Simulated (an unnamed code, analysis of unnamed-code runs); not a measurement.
# The vacancy V_Cl in AlClO (Pmmn) at charge 0, part 2 of 2

One charge state (0) of a vacancy in AlClO (Pmmn), run in a cell of 144 host atoms with 1 Cl taken out.

unnamed code; plane-wave PAW DFT, PBEsol; relaxation and single points of a defect supercell.

So far: Starting point; Relaxation, PBEsol.

## (3) Single point on the relaxed structure

Level of this step: plane-wave PAW DFT, PBEsol; single point of a neutral defect supercell on the structure relaxed with PBEsol (unnamed code).

This run also reports how far each state near the gap is spread, and the spin density at the nuclei.

q0_M1.point/input.yaml reads:

```yaml
crystal:
  checkpoint: "../q0_M1.relax_smeared.run"
  host: checkpoint
basis:
  ecutwfc: 420
  xc_grid: 2
hamiltonian:
  xc: pbesol
kpoints:
  mp_grid: { grid: [1, 1, 1] }
magnetization:
  spin_polarized: true
  initial_magnetization: 1
  spin_locking: { lock_magnetization: hard }
scf:
  occupations: { method: fermi_dirac, width: 0.01 }
  max_iter: 60
output:
  forces: true
  eigenvalues: true
  charged_corrections:
    epsilon: [3.43, 2.94, 3.12]
    static_epsilon: [9.45, 5.08, 4.65]
    defect_position: [0.5, 0.666667, 0.349181]
  eigenstates: { localisation: true }
  populations: true
  efg: {}
  band_densities: [{ bands: [v1, v1] }, { bands: [c1, c1] }]
  write_density: true
  write_potential: true
  volumetric_format: npy
checkpoint:
  read: "../q0_M1.relax_smeared.run"
  write: "../q0_M1.point.run"
  compress: false
  write_wavefunctions: false
  write_every: 100000
```

Run with:

```sh
$ dft run input.yaml --threads 4 --pin off --max-ram 7536MiB --backend cpu --events-out ev --progress --plain --runs-dir out
```

Numbers of over 12 decimals in the logs are rounded to 6 here.

Log:

```text
[...]
crystal.checkpoint: the structure is that of <dir>, a `relax` run, at its step 6: its result, under pbesol at a charge of 0 e; 143 atoms read, 0 with a starting moment; crystal.structure_sha256 for this input is
[...]
Crystal: 143 atoms, lattice volume = 2271.178 Å³
Basis set: ecut = 420 eV, 44383 PW (Γ), exchange–correlation on 180×150×240 points (8 copies of the dense FFT grid, shifted against one another)
Bands: 524, of which v1, the nominal top of the filled ones, is band 381 counted from 1 (380 counted from 0)
Symmetry: 1 space group operations
[...]
k-points: 1
[...]
Stability of the state it starts from, as read at its close in the collinear treatment: not read negative (Ritz values of 1 − χ₀K, real part plus size of imaginary part, from 1.0 to 1.2, by its mixing steps under no symmetry); [...]
Starting moments: Σ|m| = 1 μB on 143 of 143 sites; this step starts from the density that it was given
[...]
SCF iter   1: F=—  HF=-102175.341710 eV  |F-HF|=—  |Δ(HF+E_count)|=         —  Δρ=4.10e-7 (↑4.10e-7 ↓4.03e-7)  dr2=1.47e-8  dr2_m=5.33e-11  M=1.000 μB ∫|m|=1.032 μB  β_m=0.30  ethr=6.11e-12  ⟨swp⟩=5.5  Hψ=2488  notcnv=0
[...]
SCF iter   2: F=-102175.341710 eV  HF=-102175.341710 eV  |F-HF|=9.47e-9  |Δ(HF+E_count)|=   5.08e-9  Δρ=2.86e-7 (↑2.86e-7 ↓2.76e-7)  dr2=7.66e-9  dr2_m=3.07e-11  M=1.000 μB ∫|m|=1.032 μB  ethr=1.93e-12  ⟨swp⟩=7.0  Hψ=4756  notcnv=0
SCF 1 converged in 2 iterations: F = -102175.341710 eV  dr2 = 7.66e-9
[...]
SCF converged after 2 iterations
[...]
Magnetization: 1.0000 μB (381.0000 up, 380.0000 down)
Absolute magnetization: 1.0363 μB (∫|ρ↑−ρ↓|, with the PAW one-centre terms)
[...]
Per-site moments (μB) at R_I (Å): [(6.149728643085821e-5, 0.771683), (1.7259664766538571e-6, 0.771419), (3.88136309188174e-5, 0.948137), [... 140 left out ...]
Free energy (F): -102175.341710 eV
[...]
Internal energy: -102175.341710 eV  (E = F + TS)
E sigma→0 (E₀):  -102175.341710 eV
Fermi energy:    6.821063 (↑ 7.417822, ↓ 5.264064) eV
[...]
--- Forces (eV/Å), atoms counted from 1 ---
  atom   1  Al    -0.00034488     0.00018112     0.00194847
  atom   2  Al    -0.00010733     0.00002000    -0.00124756
  [... 50 atoms left out ...]
  atom  53  O      0.00073733     0.00039547    -0.00181436
  [... 7 atoms left out ...]
  atom  61  Al    -0.00119491    -0.00004384     0.00090911
  [... 1 atom left out ...]
  atom  63  Cl     0.00057407    -0.00000383    -0.00138212
  [... 1 atom left out ...]
  atom  65  O      0.00060240    -0.00058947    -0.00161179
  [... 21 atoms left out ...]
  atom  87  Cl    -0.00002640     0.00013373    -0.00141161
  [... 1 atom left out ...]
  atom  89  O     -0.00079767     0.00057227    -0.00183134
  [... 7 atoms left out ...]
  atom  97  Al     0.00132033    -0.00006235     0.00125135
  [... 2 atoms left out ...]
  atom 100  O     -0.00070912    -0.00074364    -0.00156159
  [... 6 atoms left out ...]
  atom 107  O      0.00005613     0.00014668    -0.00138249
  [... 26 atoms left out ...]
  atom 134  Cl    -0.00061367    -0.00001916    -0.00112560
  [... 9 atoms left out ...]
  max |Σ_I F_I| component: 1.19e-5 eV/Å
--- PAW observables at the nuclei: V_zz in 10²¹ V/m², potentials from the cell's mean, atoms counted from 1 ---
  [... 104 lines on atoms farther from the defect left out ...]
  atom  53  O  V_zz =    +1.743555   η = 0.9225   by run symmetry: allowed
            electrostatic potential = -619.198911 V   contact ρ = 2141.557072 e/Å³   contact ρ_s (e/Å³): all electrons +0.248672, valence +0.265589
  [... 14 lines on atoms farther from the defect left out ...]
  atom  61  Al V_zz =    -1.926970   η = 0.6600   by run symmetry: allowed
[...]
atom  63  Cl V_zz =   -11.495571   η = 0.5332   by run symmetry: allowed
[...]
atom  65  O  V_zz =    +1.743701   η = 0.9225   by run symmetry: allowed
[...]
atom  87  Cl V_zz =    -9.486474   η = 0.0726   by run symmetry: allowed
[...]
atom  89  O  V_zz =    +1.743530   η = 0.9223   by run symmetry: allowed
[...]
atom  97  Al V_zz =    -1.926766   η = 0.6602   by run symmetry: allowed
[...]
atom 100  O  V_zz =    +1.743616   η = 0.9224   by run symmetry: allowed
[...]
atom 107  O  V_zz =    +1.734423   η = 0.1900   by run symmetry: allowed
[...]
atom 134  Cl V_zz =   -11.495562   η = 0.5330   by run symmetry: allowed
[...]
--- Band table (eV) ---
[...]
--- Löwdin populations: 143 sites ---
  site symbol       q [e]    m [muB]
     0     Al      1.8860     0.0006
     1     Al      1.8846     0.0000
  [... 50 atoms left out ...]
    52      O      6.8047     0.0144
  [... 7 atoms left out ...]
    60     Al      1.9881     0.3537
  [... 1 atom left out ...]
    62     Cl      7.1721     0.0198
  [... 1 atom left out ...]
    64      O      6.8047     0.0144
  [... 21 atoms left out ...]
    86     Cl      7.1772     0.0018
  [... 1 atom left out ...]
    88      O      6.8047     0.0144
  [... 7 atoms left out ...]
    96     Al      1.9881     0.3538
  [... 2 atoms left out ...]
    99      O      6.8047     0.0144
  [... 6 atoms left out ...]
   106      O      6.8010     0.0812
  [... 26 atoms left out ...]
   133     Cl      7.1721     0.0198
  [... 9 atoms left out ...]
  spilling = 0.008308 (of n_electrons = 761.000000)
--- Band densities, each state counted as filled ---
  window                                       electrons  max residual (eV)  cut levels
  bands: [v1, v1]                    1.000000 + 1.000000             2.7e-5           0
  bands: [c1, c1]                    1.000000 + 1.000000             1.2e-5           0
```

Run time: 37 s. Hardware: 4 threads of Intel Xeon 6975P-C (Granite Rapids), shared host; peak memory 5.3 GiB; 2.4 min of CPU time.

States next to the filling edge at the first k-point, on the run's own zero (eigenstates.tsv). The participation number counts the atoms that a state is spread over, of 143; bands count from 0.

| spin | band | energy (eV) | occupation | participation | largest share on | share |
| --- | --- | --- | --- | --- | --- | --- |
| down | 374 | 2.809 | 1.00 | 39.1 | Cl45 | 0.03 |
| down | 375 | 2.816 | 1.00 | 36.2 | Cl63 | 0.04 |
| down | 376 | 2.916 | 1.00 | 10.7 | Cl3 | 0.13 |
| down | 377 | 2.983 | 1.00 | 13.1 | Cl52 | 0.08 |
| down | 378 | 2.985 | 1.00 | 13.4 | Cl69 | 0.08 |
| down | 379 | 2.988 | 1.00 | 13.5 | Cl46 | 0.08 |
| down | 380 | 7.532 | 0.00 | 6.5 | Al61 | 0.26 |
| down | 381 | 8.780 | 0.00 | 123.1 | Al61 | 0.02 |
| down | 382 | 9.469 | 0.00 | 126.9 | Al8 | 0.02 |
| down | 383 | 9.786 | 0.00 | 115.1 | Al62 | 0.02 |
| down | 384 | 9.837 | 0.00 | 44.8 | Al14 | 0.04 |
| up | 375 | 2.814 | 1.00 | 36.6 | Cl45 | 0.04 |
| up | 376 | 2.913 | 1.00 | 10.6 | Cl3 | 0.14 |
| up | 377 | 2.983 | 1.00 | 13.1 | Cl52 | 0.08 |
| up | 378 | 2.985 | 1.00 | 13.6 | Cl69 | 0.08 |
| up | 379 | 2.987 | 1.00 | 13.7 | Cl82 | 0.08 |
| up | 380 | 6.110 | 1.00 | 5.1 | Al61 | 0.30 |
| up | 381 | 8.725 | 0.00 | 132.9 | Cl4 | 0.01 |
| up | 382 | 9.415 | 0.00 | 6.2 | Al61 | 0.26 |
| up | 383 | 9.443 | 0.00 | 133.7 | Al8 | 0.01 |
| up | 384 | 9.772 | 0.00 | 112.3 | Al25 | 0.02 |
| up | 385 | 9.836 | 0.00 | 45.3 | Al14 | 0.04 |

Under PBEsol at the zone centre alone, the highest filled state is spin up, spread over 5 of 143 atoms, and the lowest empty one, 1.42 eV above it, is spin down, spread over 7 of 143 atoms.

Valence electrons by atom (Löwdin), nearest atoms first, with the excess over far atoms of the same element, which can also hold differences between inequivalent host sites (the log counts sites from 0):

| atom | distance from the centre (Å) | electrons | excess |
| --- | --- | --- | --- |
| Al97 | 2.28 | 1.988 | 0.103 |
| Al61 | 2.29 | 1.988 | 0.103 |
| O107 | 3.00 | 6.801 | -0.004 |
| Cl134 | 3.01 | 7.172 | -0.006 |
| Cl63 | 3.03 | 7.172 | -0.006 |
| O89 | 3.21 | 6.805 | 0.000 |
| O100 | 3.22 | 6.805 | 0.000 |
| O53 | 3.22 | 6.805 | 0.000 |

The largest moments in the atoms' spheres: O107 0.07, Al97 0.04, Al61 0.04, Cl134 0.02, Cl63 0.02, O65 0.01 μB.

Contact couplings A = (2/3) μ0 ge μB gN μN ρs / (2S h), for each element's most abundant magnetic isotope:

| atom | isotope | distance from the centre (Å) | contact spin density (e/Å³) | A (MHz) |
| --- | --- | --- | --- | --- |
| Al97 | 27Al | 2.28 | 2.28 | 394.3 |
| Al61 | 27Al | 2.29 | 2.28 | 394.2 |
| O107 | 17O | 3.00 | 0.753 | -67.7 |
| Cl63 | 35Cl | 3.03 | 0.593 | 38.6 |
| Cl134 | 35Cl | 3.01 | 0.593 | 38.6 |
| O65 | 17O | 3.22 | 0.249 | -22.3 |
| O100 | 17O | 3.22 | 0.249 | -22.3 |
| O53 | 17O | 3.22 | 0.249 | -22.3 |
| O89 | 17O | 3.21 | 0.249 | -22.3 |
| Al25 | 27Al | 4.97 | 0.0713 | 12.3 |

Spin density in the ac plane at fractional y = 0.667, through the centre, with atoms of Al and Cl and O within 0.45 Å of it.

Ten even steps from '0' (0.00 e/Å³) to '9' (0.15 e/Å³), each cell a mean:
```
00000000000000000000000000000000000
00000000000000000000000000000000000
00000000000000000000000000000000000
00000000000000000000000000000000000
00000000000000000000000000000000000
00000000000000000000000000000000000
00000000000000000000000000000000000
00000000000000000000000000000000000
00000000000000000000000000000000000
00000000000000000000000000000000000
00000000000000000320000000000000000
00000000000000002960000000000000000
00000000000000001110000000000000000
00000000000001367667410000000000000
00000000000002466566531000000000000
00000000000000112221110000000000000
00000000000000000000000000000000000
00000000000000000000000000000000000
00000000000000000000000000000000000
00000000000000000000000000000000000
00000000000000000000000000000000000
00000000000000000000000000000000000
00000000000000000000000000000000000
00000000000000000000000000000000000
```
Columns run along a (12.6 Å), rows up along c (16.6 Å). Atoms in or near the plane, at fractional coordinates: Al at (0.13, 0.45), Cl at (0.00, 0.35), O at (0.00, 0.02), Al at (0.12, 0.95), Cl at (0.00, 0.85), O at (0.00, 0.52), Al at (0.38, 0.45), Cl at (0.26, 0.35), O at (0.25, 0.02), Al at (0.37, 0.95), Cl at (0.25, 0.85), O at (0.25, 0.52), Al at (0.62, 0.45), O at (0.50, 0.02) and more.

Valence density in the ac plane at fractional y = 0.667, through the centre, with atoms of Al and Cl and O within 0.45 Å of it. It is the smooth field of the valence electrons, not physical close to the nuclei.

Ten steps, logarithmic in the rise over the least value, from '0' (0.0 e/Å³) to '9' (6.0 e/Å³), each cell a mean:
```
65421235554321245654311245654211345
33321233333321233333211233333211233
66532356666433356666433456665433466
57632357667532367567432467566423566
65421235665321246665311246664211356
22100011221100012221000012221000012
00000000000000000000000000000000000
00000000000000000000000000000000000
00011100000001000000011000000011000
22110012222100112332100112221100112
86421136886311247886311247874211357
98532247997532358997422369996322479
65421234565321234554211345654212346
33321123333321222222212233333211233
66532345666542222222223466665323456
57642246657642100000113576576323566
66421135666421000000001356654211356
22100001222100000000000012211000012
00000000000000000000000000000000000
00000000000000000000000000000000000
00011100000011100000011000000011000
22110011221100112221100112221100112
86421136886311246875211247874211357
98532357997532358997422369996322479
```
Columns run along a (12.6 Å), rows up along c (16.6 Å). Atoms in or near the plane, at fractional coordinates: Al at (0.13, 0.45), Cl at (0.00, 0.35), O at (0.00, 0.02), Al at (0.12, 0.95), Cl at (0.00, 0.85), O at (0.00, 0.52), Al at (0.38, 0.45), Cl at (0.26, 0.35), O at (0.25, 0.02), Al at (0.37, 0.95), Cl at (0.25, 0.85), O at (0.25, 0.52), Al at (0.62, 0.45), O at (0.50, 0.02) and more.

Electrostatic potential energy in the ac plane at fractional y = 0.667, through the centre, with atoms of Al and Cl and O within 0.45 Å of it. With pseudopotentials it is smooth inside the atoms' cores, unlike the true potential.

Ten even steps from '0' (-43 eV) to '9' (11 eV), each cell a mean:
```
77666667777666667777566577777566677
88667667887566668887566568886566578
35777776436777775346777774347777764
01689972001799960003899840004899830
46899986446999986457999985458999975
99999999999999999999999999999999999
99999999999999999999999999999999999
99999999999999999999999999999999999
99999999999999999999999999999999999
99999999999999999999999999999999999
47999997547999995347999985468999985
03787784104877773126877871027877861
77666667778666667887566577776566677
88666657888666668987566578886566578
35777776435777789999877764357777764
00689983000589999999999720016999830
46899997545899999999999974468999974
99999999999999999999999999999999999
99999999999999999999999999999999999
99999999999999999999999999999999999
99999999999999999999999999999999999
99999999999999999999999999999999999
46999997447999996458999985468999985
03787784004877883015877871027877851
```
Columns run along a (12.6 Å; values clipped at the 3rd and 97th percentile), rows up along c (16.6 Å). Atoms in or near the plane, at fractional coordinates: Al at (0.13, 0.45), Cl at (0.00, 0.35), O at (0.00, 0.02), Al at (0.12, 0.95), Cl at (0.00, 0.85), O at (0.00, 0.52), Al at (0.38, 0.45), Cl at (0.26, 0.35), O at (0.25, 0.02), Al at (0.37, 0.95), Cl at (0.25, 0.85), O at (0.25, 0.52), Al at (0.62, 0.45), O at (0.50, 0.02) and more.

From the caveats of place-levels on the PBEsol run of this state at the zone centre alone, each cut to its opening words:

- charge 0 (1 μB): its only k-point is the zone centre, where a defect's energies can be off by tenths of an eV or more

## (4) Results

```yaml
charge: 0
total_moment: 1.00 μB, locked in the input
energy_gained_in_the_first_finished_relaxation_of_this_state_as_set_up: 5.95 eV, from the randomly displaced start
largest_displacement_from_the_ideal_sites: 0.12 Å
atoms_nearest_to_the_centre: Al 2.28, Al 2.29, O 3.00, Cl 3.01, Cl 3.03, O 3.21, O 3.22, O 3.22, O 3.22 Å
highest_filled_state_at_the_first_k_point: spin up, spread over 5 of 143 atoms
lowest_empty_state_at_the_first_k_point: 1.42 eV above it, spin down, spread over 7 of 143 atoms
largest_contact_hyperfine_coupling: 394 MHz (27Al, Al97)
```

What this shows: At charge 0 the cell relaxes by 5.95 eV from its start (a figure that depends in part on that start) in its first finished relaxation; after the last one (PBEsol) atoms stand up to 0.12 Å from the ideal sites; at the first k-point the highest filled state is spread over 5 of 143 atoms and the lowest empty one lies 1.42 eV above it. place-levels (PBEsol) holds charge 0 at 1 μB, and puts (+1/0) at 3.56 eV above the valence top, with a gap of 5.66 eV. The energy fell by 5.947 eV from the randomly displaced start; against the sites as typed, Cl63 ends farthest off, by 0.12 Å, once the mean shift is taken out. Keep in mind: sampling at the zone centre alone can move energies of charged and open-shell states by tenths of an eV or more in cells of this size; PBEsol makes the gap too small and tends to spread out bound carriers.

[Logs are printed without paths, hosts, clocks, repeated set-up lines and the standing remarks that a program may print on its own settings, such as how far it seeks lower states.]

[Hosts, paths, dates, database ids (printed as entryN), source tags and the programs' standing remarks are cut or masked in the printed files.]

[A defect's name tells the site on which it was built; relaxed atoms can leave that site.]

[For some hosts the program warned that the k-mesh of the response run may be too coarse for force constants and the static dielectric constant; such warnings are not shown here.]
